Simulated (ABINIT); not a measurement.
## MgI2: electron–phonon self-energy of the band edges in ABINIT

Wanted: Fan–Migdal and Debye–Waller terms at the band edges of MgI2, and their convergence with the wavevector mesh.

Main program and level: ABINIT 10.8.3; DFT LDA, scalar-relativistic, plane waves, PseudoDojo norm-conserving pseudopotentials.

This is a report of a sequence of runs, with most program output left out.

The database entry behind the starting cell has ideal inner coordinates that were not refined, so it need not match the best structure at ambient conditions.

**1. The structure**

Symmetry: P-3m1, No. 164, trigonal system. The conventional cell has a = 4.140 Å, b = 4.140 Å, c = 6.880 Å, α = 90.00°, β = 90.00°, γ = 120.00°. Nearest to Mg lie 6 I at 2.94 Å. I has 3 Mg at 2.94 Å nearest. Farther neighbours and most contacts between anions are not listed.

**2. Relaxing the structure**

Band edges move by tens of meV for each per cent of volume, so cell and ions are relaxed before anything is read from the bands.

relax.abi

```
# relaxation
ionmov 2
optcell 2
ecutsm 0.5
dilatmx 1.08
ntime 40
tolmxf 2.0d-06
tolvrs 1.0d-14
prtwf 0
prtden 0
chksymtnons 0

# basis, mesh and filling
ecut 42.0
ngkpt 6 6 2
nshiftk 1
shiftk 0.0 0.0 0.0
istwfk *1
occopt 1
nband 12
nstep 100
diemac 9.0
prtebands 0
prtgsr 0

# cell and atoms
acell 7.823466156 7.823466153 13.00131574
rprim 
    1.0 0.0 0.0
    -0.5000000002 0.8660254037 0.0
    0.0 0.0 1.0
ntypat 2
znucl 12 53
natom 3
typat 1 2 2
xred 
    0.0 0.0 0.0
    0.33333333 0.66666667 0.25
    0.66666667 0.33333333 0.75
pp_dirpath "./pseudo"
pseudos "Mg.upf, I.upf"
```

Launch:

```console
$ OMP_NUM_THREADS=1 mpirun -n 4 abinit relax.abi > relax.log
```

The job ended after 4.4 min (4 MPI ranks of Arm Neoverse V2, shared host; peak memory 0.13 GiB; 18 min of CPU time).

Relaxation path:

```tsv
step	energy less that of the first step (eV)	largest force (eV/Å)	volume (Å³)
1	0.0000	0.3670	102.12
2	-0.0098	0.3233	101.51
3	-0.0433	0.0548	96.85
4	-0.0436	0.0191	97.24
5	-0.0436	0.0202	97.21
6	-0.0438	0.0280	96.76
7	-0.0440	0.0224	96.43
8	-0.0441	0.0062	96.25
9	-0.0441	0.0027	96.31
10	-0.0442	0.0043	96.35
11	-0.0442	0.0047	96.38
12	-0.0442	0.0044	96.43
13	-0.0442	0.0026	96.44
14	-0.0442	0.0007	96.41
15	-0.0442	0.0000	96.39
16	-0.0442	0.0000	96.39
```

```tsv
conventional cell, symmetrised	before	after	change
a (Å)	4.140	4.080	-1.4 %
b (Å)	4.140	4.080	-1.4 %
c (Å)	6.880	6.685	-2.8 %
volume (Å³/atom)	34.04	32.13	-5.6 %
```

The atoms that moved most (Å, as changes of fractional coordinates times the final cell):

```tsv
atom	dx	dy	dz	length
I3	0.000	0.000	0.014	0.014
I2	0.000	0.000	-0.014	0.014
```

Final coordinates:

```
Mg I
1.0
     4.08021    0.00000    0.00000
    -2.04010    3.53356    0.00000
     0.00000    0.00000    6.68532
Mg I
1 2
Direct
  0.00000 0.00000 0.00000
  0.33333 0.66667 0.24788
  0.66667 0.33333 0.75212
```

This step gave:

| Property | Result |
| --- | --- |
| free energy | -2324.6020 eV |
| volume per atom | 32.13 Å³ |
| pressure | -3.96e-5 GPa |

The relaxation ends with a largest force of 1.2e-5 eV/Å.

**3. Ground state**

The ground state, with its potential written out for the Sternheimer part of the self-energy.

gs.abi

```
# ground state
tolvrs 1.0d-16
prtden 1
prtwf 1

# basis, mesh and filling
ecut 42.0
ngkpt 6 6 2
nshiftk 1
shiftk 0.0 0.0 0.0
istwfk *1
occopt 1
nband 12
nstep 100
diemac 9.0
prtebands 0
prtgsr 0

# cell and atoms
acell 7.710475035 7.710475035 12.63342359
rprim 
    1.0 0.0 0.0
    -0.5 0.8660254038 0.0
    0.0 0.0 1.0
ntypat 2
znucl 12 53
natom 3
typat 1 2 2
xred 
    0.0 0.0 0.0
    0.3333333333 0.6666666667 0.2478849485
    0.6666666667 0.3333333333 0.7521150515
pp_dirpath "./pseudo"
pseudos "Mg.upf, I.upf"

prtpot 1
```

Launch:

```console
$ OMP_NUM_THREADS=1 mpirun -n 4 abinit gs.abi > gs.log
```

It took 14 s on 4 MPI ranks; peak memory 0.11 GiB; 57 s of CPU time.

This step gave:

```yaml
free_energy: -2324.6021 eV
pressure: -0.01335 GPa
```

The run ends at a pressure of -0.01 GPa.

**4. Linear response on the coarse mesh**

Phonons and first-order potentials on the 3×3×2 mesh, with the field response for the long-range dipole terms.

dfpt.abi

```
ndtset 7

# common to the responses
getwfk_filepath "gso_WFK"
nqpt 1
kptopt 3
rfphon 1
rfatpol 1 3
rfdir 1 1 1
tolvrs 1.0d-08
prtpot 1
prtwf 0
prepgkk 0

# d/dk
qpt1 0.0 0.0 0.0
kptopt1 2
rfphon1 0
rfelfd1 2
iscf1 -3
tolvrs1 0.0
tolwfr1 1.0d-18
prtwf1 1
prtpot1 0

# zone centre: displacements and field
qpt2 0.0 0.0 0.0
kptopt2 2
rfelfd2 3
getddk2 1

# the other wavevectors
qpt3 0.3333333333 0.0 0.0
qpt4 0.3333333333 0.3333333333 0.0
qpt5 0.0 0.0 0.5
qpt6 0.3333333333 0.0 0.5
qpt7 0.3333333333 0.3333333333 0.5
getwfq_filepath3 "gso_WFK"
getwfq_filepath4 "gso_WFK"
getwfq_filepath5 "gso_WFK"
getwfq_filepath6 "gso_WFK"
getwfq_filepath7 "gso_WFK"

# basis, mesh and filling
ecut 42.0
ngkpt 6 6 2
nshiftk 1
shiftk 0.0 0.0 0.0
istwfk *1
occopt 1
nband 12
nstep 100
diemac 9.0
prtebands 0
prtgsr 0

# cell and atoms
acell 7.710475035 7.710475035 12.63342359
rprim 
    1.0 0.0 0.0
    -0.5 0.8660254038 0.0
    0.0 0.0 1.0
ntypat 2
znucl 12 53
natom 3
typat 1 2 2
xred 
    0.0 0.0 0.0
    0.3333333333 0.6666666667 0.2478849485
    0.6666666667 0.3333333333 0.7521150515
pp_dirpath "./pseudo"
pseudos "Mg.upf, I.upf"
```

Launch:

```console
$ OMP_NUM_THREADS=1 mpirun -n 4 abinit dfpt.abi > dfpt.log
```

It took 20 min on 4 MPI ranks; peak memory 0.24 GiB; 78 min of CPU time.

ε∞:

```
4.87 0.00 0.00
0.00 4.87 0.00
0.00 0.00 4.36
```

The principal values of the ε∞ are 4.36, 4.87 and 4.87.

**5. Bands for the sum, k-mesh 3×3×2**

The sum over wavevectors needs wavefunctions at k + q, with a few empty bands.

nscf3_22.abi

```
# bands on the mesh of the sum
iscf -2
getden_filepath "gso_DEN"
tolwfr 1.0d-16
nbdbuf 4
prtwf 1

# basis, mesh and filling
ecut 42.0
ngkpt 3 3 2
nshiftk 1
shiftk 0.0 0.0 0.0
istwfk *1
occopt 1
nband 26
nstep 100
diemac 9.0
prtebands 0
prtgsr 0

# cell and atoms
acell 7.710475035 7.710475035 12.63342359
rprim 
    1.0 0.0 0.0
    -0.5 0.8660254038 0.0
    0.0 0.0 1.0
ntypat 2
znucl 12 53
natom 3
typat 1 2 2
xred 
    0.0 0.0 0.0
    0.3333333333 0.6666666667 0.2478849485
    0.6666666667 0.3333333333 0.7521150515
pp_dirpath "./pseudo"
pseudos "Mg.upf, I.upf"
```

Launch:

```console
$ OMP_NUM_THREADS=1 mpirun -n 4 abinit nscf3_22.abi > nscf3_22.log
```

Run time: 10 s. Hardware: 4 MPI ranks; peak memory 0.09 GiB; 41 s of CPU time.

This step gave:

```
gap on the mesh of this run : 3.564 eV
```

**6. Self-energy, k-mesh 3×3×2, fine mesh 3×3×2**

The Fan–Migdal and Debye–Waller terms at the band edges. High empty bands enter by the Sternheimer equation, and the divergence of polar coupling at the zone centre is integrated analytically.

eph_q3.abi

```
# electron-phonon self-energy
optdriver 7
eph_task 4
getddb_filepath "merged_DDB"
getdvdb_filepath "merged_DVDB"
getwfk_filepath "nscf3_22o_WFK"
getpot_filepath "gso_POT"
ddb_ngqpt 3 3 2
eph_ngqpt_fine 3 3 2
eph_stern 1
eph_intmeth 1
zcut 0.01 eV
tmesh 0.0 100.0 9
gw_qprange 0
symsigma 1
eph_frohl_ntheta 12
nfreqsp 241
freqspmax 2.4 eV
prtphdos 0
mixprec 1
boxcutmin 1.1
tolwfr 1.0d-14

# basis, mesh and filling
ecut 42.0
ngkpt 3 3 2
nshiftk 1
shiftk 0.0 0.0 0.0
istwfk *1
occopt 1
nband 22
nstep 100
diemac 9.0
prtebands 0
prtgsr 0

# cell and atoms
acell 7.710475035 7.710475035 12.63342359
rprim 
    1.0 0.0 0.0
    -0.5 0.8660254038 0.0
    0.0 0.0 1.0
ntypat 2
znucl 12 53
natom 3
typat 1 2 2
xred 
    0.0 0.0 0.0
    0.3333333333 0.6666666667 0.2478849485
    0.6666666667 0.3333333333 0.7521150515
pp_dirpath "./pseudo"
pseudos "Mg.upf, I.upf"
```

mrgddb.in

```
merged_DDB
merged
6
dfpto_DS2_DDB
dfpto_DS3_DDB
dfpto_DS4_DDB
dfpto_DS5_DDB
dfpto_DS6_DDB
dfpto_DS7_DDB
```

mrgdv.in

```
merged_DVDB
merged
28
dfpto_DS2_POT1
dfpto_DS2_POT3
dfpto_DS2_POT4
dfpto_DS2_POT6
dfpto_DS3_POT1
dfpto_DS3_POT2
dfpto_DS3_POT3
dfpto_DS3_POT4
dfpto_DS3_POT5
dfpto_DS3_POT6
dfpto_DS4_POT1
dfpto_DS4_POT3
dfpto_DS4_POT4
dfpto_DS4_POT6
dfpto_DS5_POT1
dfpto_DS5_POT3
dfpto_DS5_POT4
dfpto_DS5_POT6
dfpto_DS6_POT1
dfpto_DS6_POT2
dfpto_DS6_POT3
dfpto_DS6_POT4
dfpto_DS6_POT5
dfpto_DS6_POT6
dfpto_DS7_POT1
dfpto_DS7_POT3
dfpto_DS7_POT4
dfpto_DS7_POT6
```

Launch:

```console
$ OMP_NUM_THREADS=1 mpirun -n 4 abinit eph_q3.abi > eph_q3.log
```

The job ended after 4.4 s (4 MPI ranks; peak memory 0.1 GiB).

Bands 1 to 12 are filled; E_QP and Z are left blank where the level sits near a pole and the linearised equation fails. Self energy, by row:

```tsv
T (K)	k1	k2	k3	band	E_KS (eV)	E_QP (eV)	E_QP - E_KS (eV)	Re Sigma(E_KS) (eV)	Im Sigma(E_KS) (eV)	Z	Fan-Migdal (eV)	Debye-Waller (eV)
0	0	0	0	12	1.951	2.088	0.137	0.142	0	0.964	-0.088	0.23
0	0	0	0	13	5.515	5.394	-0.121	-0.155	-0.002	0.778	-0.089	-0.066
300	0	0	0	12	1.951	2.118	0.168	0.19	-0.001	0.883	-1.137	1.327
300	0	0	0	13	5.515	-	-	-0.276	-0.012	-	-0.34	0.064
600	0	0	0	12	1.951	2.152	0.201	0.254	-0.003	0.794	-2.369	2.623
600	0	0	0	13	5.515	-	-	-0.428	-0.025	-	-0.581	0.154
```

Non-adiabatic Allen-Heine-Cardona theory, fixed cell. Shift of the fundamental gap, on the mass shell against temperature:

```tsv
temperature (K)	shift of the fundamental gap, on the mass shell (meV)
0	-297
100	-330
200	-395
300	-466
400	-537
500	-609
600	-682
700	-754
800	-827
```

**7. The electron–phonon self-energy, k-mesh 6×6×4, fine mesh 6×6×4**

A denser mesh for the sum, with the potentials interpolated from the coarse one.

eph_q6.abi, as its differences from eph_q3.abi of step 6:

```diff
@@ -5,6 +5,6 @@
 getdvdb_filepath "merged_DVDB"
-getwfk_filepath "nscf3_22o_WFK"
+getwfk_filepath "nscf6_22o_WFK"
 getpot_filepath "gso_POT"
 ddb_ngqpt 3 3 2
-eph_ngqpt_fine 3 3 2
+eph_ngqpt_fine 6 6 4
 eph_stern 1
@@ -25,3 +25,3 @@
 ecut 42.0
-ngkpt 3 3 2
+ngkpt 6 6 4
 nshiftk 1
```

Launch:

```console
$ OMP_NUM_THREADS=1 mpirun -n 4 abinit eph_q6.abi > eph_q6.log
```

Wall time 35 s (4 MPI ranks); peak memory 0.15 GiB.

Bands 1 to 12 are filled; E_QP and Z are left blank where the level sits near a pole and the linearised equation fails. Self energy, by row:

```tsv
T (K)	k1	k2	k3	band	E_KS (eV)	E_QP (eV)	E_QP - E_KS (eV)	Re Sigma(E_KS) (eV)	Im Sigma(E_KS) (eV)	Z	Fan-Migdal (eV)	Debye-Waller (eV)
0	0	0	0	12	1.951	2.036	0.085	0.094	-0.001	0.899	-0.152	0.246
0	0	0	0	13	5.515	5.436	-0.079	-0.087	-0.001	0.908	-0.024	-0.063
300	0	0	0	12	1.951	2.071	0.12	0.163	-0.004	0.737	-1.514	1.677
300	0	0	0	13	5.515	5.394	-0.121	-0.184	-0.005	0.657	-0.302	0.117
600	0	0	0	12	1.951	2.101	0.15	0.26	-0.007	0.579	-3.064	3.323
600	0	0	0	13	5.515	-	-	-0.305	-0.01	-	-0.564	0.259
0	0.5	0	0.25	12	1.279	1.341	0.062	0.095	-0.017	0.654	-0.029	0.125
0	0.5	0	0.25	13	5.291	5.218	-0.073	-0.083	-0.007	0.878	0.07	-0.153
300	0.5	0	0.25	12	1.279	-	-	0.169	-0.097	-	-0.836	1.004
300	0.5	0	0.25	13	5.291	-	-	-0.117	-0.045	-	0.5	-0.617
600	0.5	0	0.25	12	1.279	-	-	0.267	-0.208	-	-1.731	1.998
600	0.5	0	0.25	13	5.291	-	-	-0.164	-0.093	-	1.038	-1.202
```

Non-adiabatic Allen-Heine-Cardona theory, fixed cell. Shift of the fundamental gap, on the mass shell against temperature:

```tsv
temperature (K)	shift of the fundamental gap, on the mass shell (meV)
0	-177
100	-195
200	-234
300	-280
400	-327
500	-375
600	-424
700	-473
800	-522
```

On the mass shell the zero-point shift moves by +120 meV from the mesh before. The band edge has moved to another point of the mesh, so part of the change comes from another state.

**8. The electron–phonon self-energy, k-mesh 9×9×6, fine mesh 9×9×6**

eph_q9.abi, as its differences from eph_q6.abi of step 7:

```diff
@@ -5,6 +5,6 @@
 getdvdb_filepath "merged_DVDB"
-getwfk_filepath "nscf6_22o_WFK"
+getwfk_filepath "nscf9_22o_WFK"
 getpot_filepath "gso_POT"
 ddb_ngqpt 3 3 2
-eph_ngqpt_fine 6 6 4
+eph_ngqpt_fine 9 9 6
 eph_stern 1
@@ -25,3 +25,3 @@
 ecut 42.0
-ngkpt 6 6 4
+ngkpt 9 9 6
 nshiftk 1
```

Launch:

```console
$ OMP_NUM_THREADS=1 mpirun -n 4 abinit eph_q9.abi > eph_q9.log
```

The job ended after 96 s (4 MPI ranks; peak memory 0.21 GiB).

Bands 1 to 12 are filled; E_QP and Z are left blank where the level sits near a pole and the linearised equation fails. Self energy, by row:

```tsv
T (K)	k1	k2	k3	band	E_KS (eV)	E_QP (eV)	E_QP - E_KS (eV)	Re Sigma(E_KS) (eV)	Im Sigma(E_KS) (eV)	Z	Fan-Migdal (eV)	Debye-Waller (eV)
0	0	0	0	12	1.951	2.018	0.067	0.082	-0.002	0.828	-0.167	0.249
0	0	0	0	13	5.515	5.454	-0.06	-0.068	-0.002	0.894	-0.005	-0.063
300	0	0	0	12	1.951	2.038	0.087	0.167	-0.012	0.519	-1.661	1.828
300	0	0	0	13	5.515	5.405	-0.11	-0.164	-0.008	0.668	-0.301	0.136
600	0	0	0	12	1.951	-	-	0.294	-0.028	-	-3.332	3.626
600	0	0	0	13	5.515	5.369	-0.146	-0.285	-0.016	0.511	-0.583	0.297
0	-0.4444	0	0.3333	12	1.209	-	-	0.058	-0.041	-	-0.074	0.132
0	-0.4444	0	0.3333	13	5.252	5.197	-0.055	-0.06	-0.003	0.915	0.138	-0.198
300	-0.4444	0	0.3333	12	1.209	-	-	0.112	-0.141	-	-0.965	1.077
300	-0.4444	0	0.3333	13	5.252	5.174	-0.077	-0.095	-0.013	0.813	0.752	-0.847
600	-0.4444	0	0.3333	12	1.209	-	-	0.177	-0.278	-	-1.965	2.142
600	-0.4444	0	0.3333	13	5.252	5.153	-0.099	-0.144	-0.026	0.688	1.509	-1.652
```

Non-adiabatic Allen-Heine-Cardona theory, fixed cell. Shift of the fundamental gap, on the mass shell against temperature:

```tsv
temperature (K)	shift of the fundamental gap, on the mass shell (meV)
0	-142
100	-161
200	-207
300	-262
400	-320
500	-378
600	-438
700	-497
800	-557
```

On the mass shell the zero-point shift moves by +35 meV from the mesh before. The band edge has moved to another point of the mesh, so part of the change comes from another state.

**9. The electron–phonon self-energy, k-mesh 12×12×8, fine mesh 12×12×8**

eph_q12.abi, as its differences from eph_q9.abi of step 8:

```diff
@@ -5,6 +5,6 @@
 getdvdb_filepath "merged_DVDB"
-getwfk_filepath "nscf9_22o_WFK"
+getwfk_filepath "nscf12_22o_WFK"
 getpot_filepath "gso_POT"
 ddb_ngqpt 3 3 2
-eph_ngqpt_fine 9 9 6
+eph_ngqpt_fine 12 12 8
 eph_stern 1
@@ -25,3 +25,3 @@
 ecut 42.0
-ngkpt 9 9 6
+ngkpt 12 12 8
 nshiftk 1
```

Launch:

```console
$ OMP_NUM_THREADS=1 mpirun -n 4 abinit eph_q12.abi > eph_q12.log
```

It took 3.6 min on 4 MPI ranks; peak memory 0.31 GiB; 14 min of CPU time.

Bands 1 to 12 are filled; E_QP and Z are left blank where the level sits near a pole and the linearised equation fails. Self energy, by row:

```tsv
T (K)	k1	k2	k3	band	E_KS (eV)	E_QP (eV)	E_QP - E_KS (eV)	Re Sigma(E_KS) (eV)	Im Sigma(E_KS) (eV)	Z	Fan-Migdal (eV)	Debye-Waller (eV)
0	0	0	0	12	1.951	2.01	0.059	0.076	-0.003	0.775	-0.174	0.25
0	0	0	0	13	5.515	5.461	-0.053	-0.059	-0.006	0.908	0.004	-0.063
300	0	0	0	12	1.951	-	-	0.149	-0.036	-	-1.769	1.918
300	0	0	0	13	5.515	5.412	-0.103	-0.155	-0.02	0.662	-0.302	0.147
600	0	0	0	12	1.951	-	-	0.25	-0.096	-	-3.554	3.804
600	0	0	0	13	5.515	-	-	-0.276	-0.038	-	-0.594	0.318
0	0.5	0	0.375	12	1.154	-	-	0.031	-0.049	-	-0.091	0.122
0	0.5	0	0.375	13	5.284	5.29	0.005	0.006	-0.003	0.807	0.177	-0.171
300	0.5	0	0.375	12	1.154	-	-	0.055	-0.156	-	-0.998	1.052
300	0.5	0	0.375	13	5.284	5.194	-0.091	-0.102	-0.025	0.886	0.629	-0.731
600	0.5	0	0.375	12	1.154	-	-	0.075	-0.298	-	-2.02	2.095
600	0.5	0	0.375	13	5.284	5.123	-0.161	-0.164	-0.056	0.986	1.263	-1.427
```

Non-adiabatic Allen-Heine-Cardona theory, fixed cell. The shift of the fundamental gap, on the mass shell by temperature:

```tsv
temperature (K)	shift of the fundamental gap, on the mass shell (meV)
0	-70
100	-154
200	-200
300	-251
400	-305
500	-359
600	-414
700	-469
800	-525
```

On the mass shell the zero-point shift moves by +72 meV from the mesh before. The band edge has moved to another point of the mesh, so part of the change comes from another state.

**10. Bands for the sum, k-mesh 18×18×12**

The geometry of step 5 again, with the k-mesh changed.

nscf18_22.abi, as its differences from nscf3_22.abi of step 5:

```diff
@@ -9,3 +9,3 @@
 ecut 42.0
-ngkpt 3 3 2
+ngkpt 18 18 12
 nshiftk 1
```

The mesh is denser.

Launch:

```console
$ OMP_NUM_THREADS=1 mpirun -n 4 abinit nscf18_22.abi > nscf18_22.log
```

Elapsed: 6.8 min, on 4 MPI ranks; peak memory 0.41 GiB.

This step gave:

```yaml
gap_on_the_mesh_of_this_run: 3.301 eV
```

Against step 5 (now k-mesh 18×18×12), the gap on the mesh of this run goes from 3.56 eV to 3.30 eV.

**11. The electron–phonon self-energy, k-mesh 18×18×12, fine mesh 18×18×12**

eph_q18.abi, as its differences from eph_q12.abi of step 9:

```diff
@@ -5,6 +5,6 @@
 getdvdb_filepath "merged_DVDB"
-getwfk_filepath "nscf12_22o_WFK"
+getwfk_filepath "nscf18_22o_WFK"
 getpot_filepath "gso_POT"
 ddb_ngqpt 3 3 2
-eph_ngqpt_fine 12 12 8
+eph_ngqpt_fine 18 18 12
 eph_stern 1
@@ -25,3 +25,3 @@
 ecut 42.0
-ngkpt 12 12 8
+ngkpt 18 18 12
 nshiftk 1
```

Launch:

```console
$ OMP_NUM_THREADS=1 mpirun -n 4 abinit eph_q18.abi > eph_q18.log
```

Run time: 11 min. Hardware: 4 MPI ranks; peak memory 0.7 GiB; 45 min of CPU time.

Bands 1 to 12 are filled; E_QP and Z are left blank where the level sits near a pole and the linearised equation fails. Self energy, by row:

```tsv
T (K)	k1	k2	k3	band	E_KS (eV)	E_QP (eV)	E_QP - E_KS (eV)	Re Sigma(E_KS) (eV)	Im Sigma(E_KS) (eV)	Z	Fan-Migdal (eV)	Debye-Waller (eV)
0	0	0	0	12	1.951	2.002	0.052	0.072	-0.004	0.715	-0.179	0.251
0	0	0	0	13	5.515	5.468	-0.047	-0.051	-0.003	0.929	0.011	-0.063
300	0	0	0	12	1.951	-	-	0.153	-0.019	-	-1.861	2.014
300	0	0	0	13	5.515	5.403	-0.112	-0.151	-0.014	0.744	-0.309	0.158
600	0	0	0	12	1.951	-	-	0.27	-0.046	-	-3.726	3.996
600	0	0	0	13	5.515	5.351	-0.164	-0.278	-0.029	0.59	-0.618	0.34
0	-0.4444	0	0.3333	12	1.209	1.22	0.011	0.014	-0.05	0.802	-0.119	0.133
0	-0.4444	0	0.3333	13	5.252	5.213	-0.039	-0.045	-0.002	0.861	0.153	-0.199
300	-0.4444	0	0.3333	12	1.209	1.23	0.021	0.036	-0.138	0.581	-1.103	1.139
300	-0.4444	0	0.3333	13	5.252	5.19	-0.061	-0.092	-0.012	0.667	0.808	-0.9
600	-0.4444	0	0.3333	12	1.209	-	-	0.057	-0.264	-	-2.21	2.267
600	-0.4444	0	0.3333	13	5.252	5.172	-0.08	-0.157	-0.027	0.505	1.601	-1.759
```

Non-adiabatic Allen-Heine-Cardona theory, fixed cell. Table of shift of the fundamental gap, on the mass shell by temperature:

```tsv
temperature (K)	shift of the fundamental gap, on the mass shell (meV)
0	-117
100	-139
200	-187
300	-245
400	-304
500	-365
600	-427
700	-489
800	-551
```

On the mass shell the zero-point shift moves by -47 meV from the mesh before. The band edge has moved to another point of the mesh, so part of the change comes from another state.

[end of part 1 of 2]

[Launcher and loader lines and one remark on files are left out of these logs.]

[Logs are printed without paths, hosts, clocks, repeated set-up lines and the standing remarks that a program may print on its own settings, such as how far it seeks lower states.]

[Hosts, paths, dates, database ids (printed as entryN), source tags and the programs' standing remarks are cut or masked in the printed files.]
